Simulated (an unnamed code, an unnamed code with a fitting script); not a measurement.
**LiNbO3 (R3c): volume and stiffness from LDA to RPA**

Do cheaper functionals agree with RPA on volume and stiffness of LiNbO3 (R3c)?

Program: the unnamed code. Level of theory: density functionals and EXX+RPA, plane waves. Results are calculated unless marked as measured.

## Step 1: Set-up

It takes space group R3c (No. 161, trigonal). Conventional cell: a = 5.152 Å, b = 5.152 Å, c = 13.869 Å, α = 90.00°, β = 90.00°, γ = 120.00°. Nearest to Li lie 6 O at 2.07 to 2.24 Å. Nearest to Nb lie 6 O at 1.88 to 2.13 Å. Nearest to O lie 2 Nb at 1.88 to 2.13 Å and 2 Li at 2.07 to 2.24 Å. Farther neighbours and most contacts between anions are not listed.

As a file:

```cif
data_structure
_symmetry_space_group_name_H-M 'R3c:H'
_symmetry_Int_Tables_number 161
_cell_length_a 5.1516
_cell_length_b 5.1516
_cell_length_c 13.8690
_cell_angle_alpha 90.000
_cell_angle_beta 90.000
_cell_angle_gamma 120.000
_cell_volume 318.76
loop_
_atom_site_label
_atom_site_type_symbol
_atom_site_symmetry_multiplicity
_atom_site_Wyckoff_symbol
_atom_site_fract_x
_atom_site_fract_y
_atom_site_fract_z
_atom_site_occupancy
Li1 Li 6 a 0.66667 0.33333 0.05183 1
Nb1 Nb 6 a 0.66667 0.33333 0.33328 1
O1 O 18 b 0.01050 0.38222 0.26991 1
```

The start is a cell from the Crystallography Open Database.

## Step 2: Relax r2scan (preparation)

A relaxation at this level of theory: leftover forces would pass straight into the levels.

This step: DFT, r2SCAN, plane waves, PAW.

Contents of input.yaml:

```yaml
crystal:
  lattice:
    - [2.5758, 1.48713882, 4.623]
    - [-2.5758, 1.48713882, 4.623]
    - [0.0, -2.97427765, 4.623]
  atoms:
    - { symbol: Li, position: [0.7185, 0.7185, 0.7185] }
    - { symbol: Li, position: [0.2185, 0.2185, 0.2185] }
    - { symbol: Nb, position: [0.999945, 0.999945, 0.999945] }
    - { symbol: Nb, position: [0.499945, 0.499945, 0.499945] }
    - { symbol: O, position: [0.28041, 0.64164, 0.88769] }
    - { symbol: O, position: [0.64164, 0.88769, 0.28041] }
    - { symbol: O, position: [0.88769, 0.28041, 0.64164] }
    - { symbol: O, position: [0.38769, 0.14164, 0.78041] }
    - { symbol: O, position: [0.78041, 0.38769, 0.14164] }
    - { symbol: O, position: [0.14164, 0.78041, 0.38769] }
kpoints:
  mp_grid: { grid: [6, 6, 6] }
hamiltonian:
  xc: r2scan
  pseudopotentials: { kind: paw, source: dft }
scf:
  occupations: { method: fermi_dirac, width: 0.02 }
relax:
  f_tol: 0.008
  max_steps: 60
```

Launch:

```sh
$ dft run input.yaml --threads 16 --pin off --max-ram 73728MiB --backend cpu --events-out ev --progress --plain --runs-dir out
```

Numbers of over 12 decimals in the logs are rounded to 6 here.

Output:

```text
The last accepted step is kept in <dir> (removed where the run ends without a failure and the disk answers)
Engine: dft, aarch64-unknown-linux-gnu
Pseudopotentials: kind: paw
Pseudopotential: Li, paw, valence charge 3, recommended cutoff 780 eV (meta_gga), Li.paw
Pseudopotential: Nb, paw, valence charge 13, recommended cutoff 708 eV (normal), Nb.paw
Pseudopotential: O, paw, valence charge 6, recommended cutoff 1050 eV (meta_gga), O.paw
Functional definition: r2SCAN
  parameter k0 = 0.174
  parameter k1 = 0.065
  parameter a1 = 4.9479
  exchange = r2scan_x(k0 = k0, k1 = k1, a1 = a1)
  correlation = r2scan_c
Crystal: 10 atoms, lattice volume = 106.252 Å³
Basis set: ecut = 1050 eV, 8233 PW (Γ), exchange–correlation on 288×288×288 points (64 copies of the dense FFT grid, shifted against one another)
Bands: 44, of which v1, the nominal top of the filled ones, is band 34 counted from 1 (33 counted from 0)
Symmetry: 6 space group operations
Space group: R3c (ITA 161), of the structure as read, at distance tolerance 4.7e-5 Å
k-points: 32 of 216 (time reversal used)
Non-local potential: Li, projectors of the file, l = 0: 2, l = 1: 1, l = 2: 2
Non-local potential: Nb, projectors of the file, l = 0: 3, l = 1: 3, l = 2: 3, l = 3: 2
Non-local potential: O, projectors of the file, l = 0: 2, l = 1: 2, l = 2: 1
PAW form: soft (Blöchl's): semilocal exchange-correlation on the pseudo side does not see the compensation charge
PAW frozen core: Nb, regenerated for the run's functional (the file was generated under x = pbe(κ = 0.804, μ = 0.219515), c = pbe(β = 0.066725))
PAW frozen core: O, regenerated for the run's functional (the file was generated under x = pbe(κ = 0.804, μ = 0.219515), c = pbe(β = 0.066725))
PAW one-centre angular grid: Li, 302 points (default); XC on 160 Gauss nodes
PAW one-centre angular grid: Nb, 590 points (default); XC on 160 Gauss nodes
PAW one-centre angular grid: O, 302 points (default); XC on 160 Gauss nodes
Initial density: superposition of atomic densities (chi_scale 0.1, normalization cell, long waves kept (reshape's long-wave potential 0.00 eV rms))
Initial wavefunctions: pseudopotential atomic-orbital guess
Functional: x = r2scan, c = r2scan; τ floored in thin density (d = 2e-4 eV/Å³)
SCF iter   1: F=—  HF=-12982.061524 eV  |F-HF|=—  |Δ(HF+E_count)|=         —  Δρ=1.04e-1  dr2=1.22e1  dr2_τ=5.41e0  ethr=3.10e-3  ⟨swp⟩=6.2  Hψ=5558  notcnv=0
preconditioner: auto → Resta (q_TF=auto, 2.533 Å⁻¹)  ε∞=4.4  [insulator: Δε(μ)=5.617 eV  Ē_g=13.617 eV  σ=0.020 eV  W_gap=1.00  n_scr=26 (ndim 8)  ℏωp=25.0 eV  f_vac=0.000  D(μ)=0.00/eV (n_scr^D=0)  ε∞_Penn≈4.4]
SCF iter   2: F=—  HF=-12979.842606 eV  |F-HF|=—  |Δ(HF+E_count)|=    2.22e0  Δρ=4.93e-2  dr2=9.56e-1  dr2_τ=2.65e0  ethr=3.10e-3  ⟨swp⟩=3.0  Hψ=2822  notcnv=0  defer=125
SCF iter   3: F=—  HF=-12979.984277 eV  |F-HF|=—  |Δ(HF+E_count)|=   1.42e-1  Δρ=2.36e-2  dr2=3.29e-1  dr2_τ=6.54e-2  ethr=1.41e-3  ⟨swp⟩=2.1  Hψ=2076  notcnv=0  defer=93
automatic band count: iteration 3 solves 43 bands in place of 44: the levels show a gap, and the empty bands left out lie too high to hold charge; the band table lists the bands solved (type scf.n_extra_bands for more)
SCF iter   4: F=—  HF=-12980.029474 eV  |F-HF|=—  |Δ(HF+E_count)|=   4.52e-2  Δρ=6.83e-3  dr2=2.60e-2  dr2_τ=5.76e-3  ethr=4.85e-4  ⟨swp⟩=3.0  Hψ=2480  notcnv=0  defer=93
SCF iter   5: F=—  HF=-12980.033483 eV  |F-HF|=—  |Δ(HF+E_count)|=   4.01e-3  Δρ=9.56e-4  dr2=9.02e-4  dr2_τ=6.02e-5  ethr=3.83e-5  ⟨swp⟩=3.0  Hψ=2565  notcnv=0  defer=93
SCF iter   6: F=—  HF=-12980.033286 eV  |F-HF|=—  |Δ(HF+E_count)|=   1.97e-4  Δρ=9.29e-5  dr2=1.13e-5  dr2_τ=8.63e-7  ethr=1.33e-6  ⟨swp⟩=3.0  Hψ=2231  notcnv=0  defer=93
SCF iter   7: F=-12980.033286 eV  HF=-12980.033286 eV  |F-HF|=4.72e-8  |Δ(HF+E_count)|=   2.72e-7  Δρ=1.23e-5  dr2=1.45e-7  dr2_τ=3.55e-8  ethr=2.35e-9  ⟨swp⟩=5.0  Hψ=5411  notcnv=0
SCF 1 converged in 7 iterations: F = -12980.033286 eV  dr2 = 1.45e-7
[...]
relax step   1: F+E_penalty+E_count = -12980.03328592 eV  Δ(F+E_penalty+E_count) = +0.000e0 eV  max|allowed force component| = 1.019e-1 eV/Å  Δτ_max = 0.0000 Å  (7 SCF iters, dr2 threshold 1.60e-6 eV, accepted)
[...]
relax step   2: F+E_penalty+E_count = -12980.03715771 eV  Δ(F+E_penalty+E_count) = -3.872e-3 eV  max|allowed force component| = 4.213e-2 eV/Å  Δτ_max = 0.0109 Å  (6 SCF iters, dr2 threshold 6.49e-7 eV, accepted)
[...]
relax step   4: F+E_penalty+E_count = -12980.03784836 eV  Δ(F+E_penalty+E_count) = -1.454e-4 eV  max|allowed force component| = 1.839e-2 eV/Å  Δτ_max = 0.0014 Å  (4 SCF iters, dr2 threshold 2.76e-7 eV, accepted)
[...]
relax step   5: F+E_penalty+E_count = -12980.03788734 eV  Δ(F+E_penalty+E_count) = -3.898e-5 eV  max|allowed force component| = 1.537e-3 eV/Å  Δτ_max = 0.0016 Å  (5 SCF iters, accepted)
SCF converged after 5 iterations
the last check of whether an eigenvalue changes by more than its tolerance under the output density was not made (final_scf_spared)
Free energy (F): -12980.037887 eV
Harris-Foulkes:  -12980.037887 eV  (|F-HF|=4.25e-9)
Internal energy: -12980.037887 eV  (E = F + TS)
E sigma→0 (E₀):  -12980.037887 eV
Fermi energy:    8.846960 eV
--- Per-component energies (eV) ---
  E_band       = -586.112854
  E_kinetic    = 2518.831769
  E_local      = -5599.367197  (includes V_loc(G=0)·N_el)
  E_nonlocal   = 1143.872608
  E_hartree    = 1458.480941
  E_xc         = -974.665028
  E_vxc        = -1371.980335  (∫ρ·V_xc dr)
  E_paw        = -7044.431677  (= ΣΔE_a)
  E_vpaw       = -285.443217  (= ΣTr[D̂ρ^β])
  E_aug_tail   = 0.000048  (compensation charges beyond the density's cutoff)
  E_vtau       = 91.008830  (kinetic-family band-sum trace: ∫τ·v_τ [+ j·A + Jᵃ·Aᵃ] dr)
  E_ewald      = -4482.189922
  E_core_change = -0.569430  (= ΣΔE_core)
  E_smearing   = -0.000000  (= −TS)
  E_closure    = -0.000000  (closes the sum)
  Σ components = -12980.037887   (vs F -12980.037887, Δ=0.00e0)
--- Forces (eV/Å), atoms counted from 1 ---
  atom   1  Li     0.00000000    -0.00000000     0.00155709
  atom   2  Li    -0.00000000    -0.00000000     0.00155709
  atom   3  Nb    -0.00000000    -0.00000000     0.00074478
  atom   4  Nb     0.00000000    -0.00000000     0.00074478
  atom   5  O      0.00006740    -0.00000419    -0.00073297
  atom   6  O     -0.00003733    -0.00005627    -0.00073297
  atom   7  O     -0.00003007     0.00006047    -0.00073297
  atom   8  O      0.00003733    -0.00005627    -0.00073297
  atom   9  O      0.00003007     0.00006047    -0.00073297
  atom  10  O     -0.00006740    -0.00000419    -0.00073297
  max |Σ_I F_I| component: 2.06e-4 eV/Å
--- Relaxed structure (5 steps of the walk, 5 accepted, 0 SCFs on fresh bases) ---
  F+E_penalty+E_count = -12980.03788734 eV   max|allowed force component| = 1.537e-3 eV/Å
  atoms:
    - { symbol: Li, position: [0.718067, 0.718067, 0.718067] }
    - { symbol: Li, position: [0.218067, 0.218067, 0.218067] }
    - { symbol: Nb, position: [0.999811, 0.999811, 0.999811] }
    - { symbol: Nb, position: [0.499811, 0.499811, 0.499811] }
    - { symbol: O, position: [0.280092, 0.639205, 0.891010] }
    - { symbol: O, position: [0.639205, 0.891010, 0.280092] }
    - { symbol: O, position: [0.891010, 0.280092, 0.639205] }
    - { symbol: O, position: [0.391010, 0.139205, 0.780092] }
    - { symbol: O, position: [0.780092, 0.391010, 0.139205] }
    - { symbol: O, position: [0.139205, 0.780092, 0.391010] }
```

The job ended after 23 s (16 threads of Arm Neoverse V2, shared host; peak memory 3 GiB).

Relaxation path:

| step | energy less that of the first step (eV) | largest force component (eV/Å) |
| --- | --- | --- |
| 1 | 0.0000 | 0.1019 |
| 2 | -0.0039 | 0.0421 |
| 3 | -0.0044 | 0.0402 |
| 4 | -0.0046 | 0.0184 |
| 5 | -0.0046 | 0.0015 |

The run keeps the 6 symmetry operations that it works with, so distortions that break them were not tested.

The atoms that moved most (Å):

| atom | dx | dy | dz | length |
| --- | --- | --- | --- | --- |
| O8 | 0.015 | 0.002 | 0.003 | 0.015 |
| O10 | -0.005 | -0.014 | 0.003 | 0.015 |
| O6 | -0.015 | 0.002 | 0.003 | 0.015 |
| O7 | 0.009 | 0.012 | 0.003 | 0.015 |
| O5 | 0.005 | -0.014 | 0.003 | 0.015 |
| O9 | -0.009 | 0.012 | 0.003 | 0.015 |
| Li2 | 0.000 | 0.000 | -0.006 | 0.006 |
| Li1 | 0.000 | 0.000 | -0.006 | 0.006 |

Final coordinates:

```xyz
10
Lattice="2.5758 1.4871 4.6230 -2.5758 1.4871 4.6230 0.0000 -2.9743 4.6230" Properties=species:S:1:pos:R:3 pbc="T T T"
Li    0.0000    0.0000    9.9589
Li    0.0000    0.0000    3.0244
Nb    0.0000    0.0000   13.8664
Nb    0.0000    0.0000    6.9319
O    -0.9250   -1.2830    8.3690
O    -0.6486    1.4426    8.3690
O     1.5736   -0.1596    8.3690
O     0.6486   -1.5317    6.0575
O     1.0022    1.3276    6.0575
O    -1.6508    0.2041    6.0575
```

## Step 3: Relax r2scan (preparation)

The cell differs from the one that the last finished run ended in (a 5.497 → 5.423 Å, b 5.497 → 5.423 Å, c 5.497 → 5.423 Å).

Changes to input.yaml since step 2:

```diff
@@ -2,5 +2,5 @@
   lattice:
-    - [2.5758, 1.48713882, 4.623]
-    - [-2.5758, 1.48713882, 4.623]
-    - [0.0, -2.97427765, 4.623]
+    - [2.5409876244, 1.4670398856, 4.5605193679]
+    - [-2.5409876244, 1.4670398856, 4.5605193679]
+    - [0.0, -2.9340797811, 4.5605193679]
   atoms:
```

Output:

```text
[...]
Crystal: 10 atoms, lattice volume = 102.002 Å³
Basis set: ecut = 1050 eV, 7933 PW (Γ), exchange–correlation on 288×288×288 points (64 copies of the dense FFT grid, shifted against one another)
Bands: 44, of which v1, the nominal top of the filled ones, is band 34 counted from 1 (33 counted from 0)
Symmetry: 6 space group operations
[...]
k-points: 32 of 216 (time reversal used)
[...]
- { symbol: Li, position: [0.217528, 0.217528, 0.217528] }
    - { symbol: Nb, position: [1.000121, 1.000121, 1.000121] }
    - { symbol: Nb, position: [0.500121, 0.500121, 0.500121] }
    - { symbol: O, position: [0.282522, 0.630885, 0.897130] }
    - { symbol: O, position: [0.630885, 0.897130, 0.282522] }
    - { symbol: O, position: [0.897130, 0.282522, 0.630885] }
    - { symbol: O, position: [0.397130, 0.130885, 0.782522] }
    - { symbol: O, position: [0.782522, 0.397130, 0.130885] }
    - { symbol: O, position: [0.130885, 0.782522, 0.397130] }
[key lines of the parts left out:]
SCF converged after 6 iterations
Free energy (F): -12979.984626 eV
Fermi energy:    9.392367 eV
```

Wall time 27 s (16 threads); peak memory 2.9 GiB; 6.7 min of CPU time.

Relaxation path:

| step | energy less that of the first step (eV) | largest force component (eV/Å) |
| --- | --- | --- |
| 1 | 0.0000 | 0.6434 |
| 2 | -0.0795 | 0.2014 |
| 3 | -0.0878 | 0.0289 |
| 4 | -0.0880 | 0.0623 |
| 5 | -0.0883 | 0.0131 |
| 6 | -0.0883 | 0.0040 |

Forces are held to the 6 operations that the run works with; a distortion that breaks them can't arise in this run.

The atoms that moved most (Å):

| atom | dx | dy | dz | length |
| --- | --- | --- | --- | --- |
| O10 | -0.033 | -0.040 | 0.004 | 0.052 |
| O7 | 0.019 | 0.049 | 0.004 | 0.052 |
| O8 | 0.051 | -0.008 | 0.004 | 0.052 |
| O6 | -0.051 | -0.008 | 0.004 | 0.052 |
| O5 | 0.033 | -0.040 | 0.004 | 0.052 |
| O9 | -0.019 | 0.049 | 0.004 | 0.052 |
| Li1 | 0.000 | 0.000 | -0.013 | 0.013 |
| Li2 | 0.000 | 0.000 | -0.013 | 0.013 |

## Step 4: Energy LDA

This step: DFT, LDA, plane waves, PAW.

Contents of input.yaml:

```yaml
crystal:
  lattice:
    - [2.5758, 1.4871388217, 4.6230000005]
    - [-2.5758, 1.4871388217, 4.6230000005]
    - [0.0, -2.9742776484, 4.6229999989]
  atoms:
    - { symbol: Li, position: [0.7180669156, 0.7180669156, 0.7180669156] }
    - { symbol: Li, position: [0.2180669156, 0.2180669156, 0.2180669156] }
    - { symbol: Nb, position: [0.999811158, 0.999811158, 0.999811158] }
    - { symbol: Nb, position: [0.499811158, 0.499811158, 0.499811158] }
    - { symbol: O, position: [0.2800920057, 0.639204734, 0.8910101866] }
    - { symbol: O, position: [0.639204734, 0.8910101866, 0.2800920057] }
    - { symbol: O, position: [0.8910101866, 0.2800920057, 0.639204734] }
    - { symbol: O, position: [0.3910101866, 0.139204734, 0.7800920057] }
    - { symbol: O, position: [0.7800920057, 0.3910101866, 0.139204734] }
    - { symbol: O, position: [0.139204734, 0.7800920057, 0.3910101866] }
kpoints:
  mp_grid: { grid: [6, 6, 6] }
hamiltonian:
  xc: lda
  pseudopotentials: { kind: paw, source: dft }
scf:
  occupations: { method: fixed }
  n_extra_bands: 7
  convergence: { dr2_threshold: 1.0e-09 }
output:
  eigenvalues: true
  forces: true
  stress: true
```

Output:

```text
[...]
Crystal: 10 atoms, lattice volume = 106.252 Å³
Basis set: ecut = 930 eV, 6833 PW (Γ)
Bands: 41, of which v1, the nominal top of the filled ones, is band 34 counted from 1 (33 counted from 0)
Symmetry: 6 space group operations
[...]
k-points: 32 of 216 (time reversal used)
[...]
SCF iter   1: F=—  HF=-12648.829692 eV  |F-HF|=—  |Δ(HF+E_count)|=         —  Δρ=8.89e-2  dr2=8.05e0  ethr=3.10e-3  ⟨swp⟩=5.0  Hψ=4410  notcnv=0  defer=148
[...]
SCF iter  10: F=-12646.925479 eV  HF=-12646.925479 eV  |F-HF|=1.46e-11  |Δ(HF+E_count)|=  1.09e-11  Δρ=2.44e-7  dr2=6.27e-11  ethr=1.47e-12  ⟨swp⟩=12.9  Hψ=6474  notcnv=0
SCF 1 converged in 10 iterations: F = -12646.925479 eV  dr2 = 6.27e-11
[...]
SCF converged after 10 iterations
Free energy (F): -12646.925479 eV
[...]
Internal energy: -12646.925479 eV  (E = F + TS)
E sigma→0 (E₀):  -12646.925479 eV
Fermi energy:    6.869088 eV
[...]
--- Forces (eV/Å), atoms counted from 1 ---
  atom   1  Li    -0.00000000     0.00000000    -0.00738026
  atom   2  Li     0.00000000     0.00000000    -0.00738026
  atom   3  Nb     0.00000000    -0.00000000     0.17292409
  atom   4  Nb    -0.00000000    -0.00000000     0.17292409
  atom   5  O     -0.08548647     0.12863354    -0.05518162
  atom   6  O      0.15414315     0.00971668    -0.05518162
  atom   7  O     -0.06865668    -0.13835023    -0.05518162
  atom   8  O     -0.15414315     0.00971668    -0.05518162
  atom   9  O      0.06865668    -0.13835023    -0.05518162
  atom  10  O      0.08548647     0.12863354    -0.05518162
  max |Σ_I F_I| component: 2.06e-6 eV/Å
--- Stress (GPa, compression-positive) ---
       -6.670164       0.000000       0.000000
        0.000000      -6.670164      -0.000000
        0.000000      -0.000000      -6.110699
  P = ⅓ Tr σ = -6.4837 GPa (-64.837 kbar)
--- Band table (eV; the first three rows and the last of 32) ---
  k-point 0: bands = [... 30 lower, 6.1969, 6.3560, 6.8586, 6.8586, 10.4440, 10.4440, 10.8929, 12.0088, ... 3 higher]
  k-point 1: bands = [... 30 lower, 6.3660, 6.4415, 6.7211, 6.7787, 10.4851, 10.4969, 10.9013, 11.9031, ... 3 higher]
  k-point 2: bands = [... 30 lower, 6.3928, 6.5194, 6.6471, 6.7873, 10.5073, 10.7345, 11.2440, 11.5347, ... 3 higher]
  k-point 31: bands = [... 30 lower, 6.5519, 6.5519, 6.5519, 6.5519, 11.4683, 11.4683, 11.6953, 11.6953, ... 3 higher]
```

The job ended after 3.6 s (16 threads; peak memory 1.5 GiB).

The column dr2 measures how far the density is from self-consistency, as an energy; F and HF (Harris–Foulkes) agree once it is small.

Total energy -12646.9255 eV.

## Step 5: Energy PBE

This step: DFT, PBE, plane waves, PAW.

Changes to input.yaml since step 4:

```diff
@@ -19,3 +19,3 @@
 hamiltonian:
-  xc: lda
+  xc: pbe
   pseudopotentials: { kind: paw, source: dft }
```

Output:

```text
[...]
Crystal: 10 atoms, lattice volume = 106.252 Å³
Basis set: ecut = 930 eV, 6833 PW (Γ), exchange–correlation on 128×128×128 points (8 copies of the dense FFT grid, shifted against one another)
Bands: 41, of which v1, the nominal top of the filled ones, is band 34 counted from 1 (33 counted from 0)
Symmetry: 6 space group operations
[...]
k-point 0: bands = [... 30 lower, 6.5748, 6.7286, 7.2232, 7.2232, 10.8681, 10.8681, 11.3155, 12.3890, ... 3 higher]
  k-point 1: bands = [... 30 lower, 6.7304, 6.8105, 7.0901, 7.1435, 10.9029, 10.9197, 11.3178, 12.2912, ... 3 higher]
  k-point 2: bands = [... 30 lower, 6.7641, 6.8864, 7.0159, 7.1512, 10.9200, 11.1522, 11.6530, 11.9353, ... 3 higher]
  k-point 31: bands = [... 30 lower, 6.9215, 6.9215, 6.9215, 6.9215, 11.8759, 11.8759, 12.0863, 12.0863, ... 3 higher]
[key lines of the parts left out:]
SCF converged after 10 iterations
Free energy (F): -12948.410630 eV
Fermi energy:    7.232606 eV
P = ⅓ Tr σ = 3.7536 GPa (37.536 kbar)
```

Run time: 3.6 s. Hardware: 16 threads; peak memory 1.6 GiB.

Total energy -12948.4106 eV.

## Step 6: Energy PBE-D3(BJ)

This step: DFT, PBE with D3(BJ) dispersion, plane waves, PAW.

Changes to input.yaml since step 5:

```diff
@@ -21,2 +21,3 @@
   pseudopotentials: { kind: paw, source: dft }
+  dispersion: d3bj
 scf:
```

Output:

```text
[...]
Crystal: 10 atoms, lattice volume = 106.252 Å³
Basis set: ecut = 930 eV, 6833 PW (Γ), exchange–correlation on 128×128×128 points (8 copies of the dense FFT grid, shifted against one another)
Bands: 41, of which v1, the nominal top of the filled ones, is band 34 counted from 1 (33 counted from 0)
Symmetry: 6 space group operations
[...]
k-point 0: bands = [... 30 lower, 6.5748, 6.7286, 7.2232, 7.2232, 10.8681, 10.8681, 11.3155, 12.3890, ... 3 higher]
  k-point 1: bands = [... 30 lower, 6.7304, 6.8105, 7.0901, 7.1435, 10.9029, 10.9197, 11.3178, 12.2912, ... 3 higher]
  k-point 2: bands = [... 30 lower, 6.7641, 6.8864, 7.0159, 7.1512, 10.9200, 11.1522, 11.6530, 11.9353, ... 3 higher]
  k-point 31: bands = [... 30 lower, 6.9215, 6.9215, 6.9215, 6.9215, 11.8759, 11.8759, 12.0863, 12.0863, ... 3 higher]
[key lines of the parts left out:]
SCF converged after 10 iterations
Free energy (F): -12950.698035 eV
Fermi energy:    7.232606 eV
P = ⅓ Tr σ = 0.2361 GPa (2.361 kbar)
```

The job ended after 3.7 s (16 threads; peak memory 1.6 GiB; 52 s of CPU time).

Total energy -12950.6980 eV.

(Part 1 of 2 ends here.)

[Paths, hosts, dates, memory and timing lines, banners, echoed tables and standing remarks are left out of the program output.]

[Logs are printed without paths, hosts, clocks, repeated set-up lines and the standing remarks that a program may print on its own settings, such as how far it seeks lower states.]

[Runs of the session that timed out or met a known fault of the program may be left out.]

[Hosts, paths, dates, database ids (printed as entryN), source tags and the programs' standing remarks are cut or masked in the printed files.]
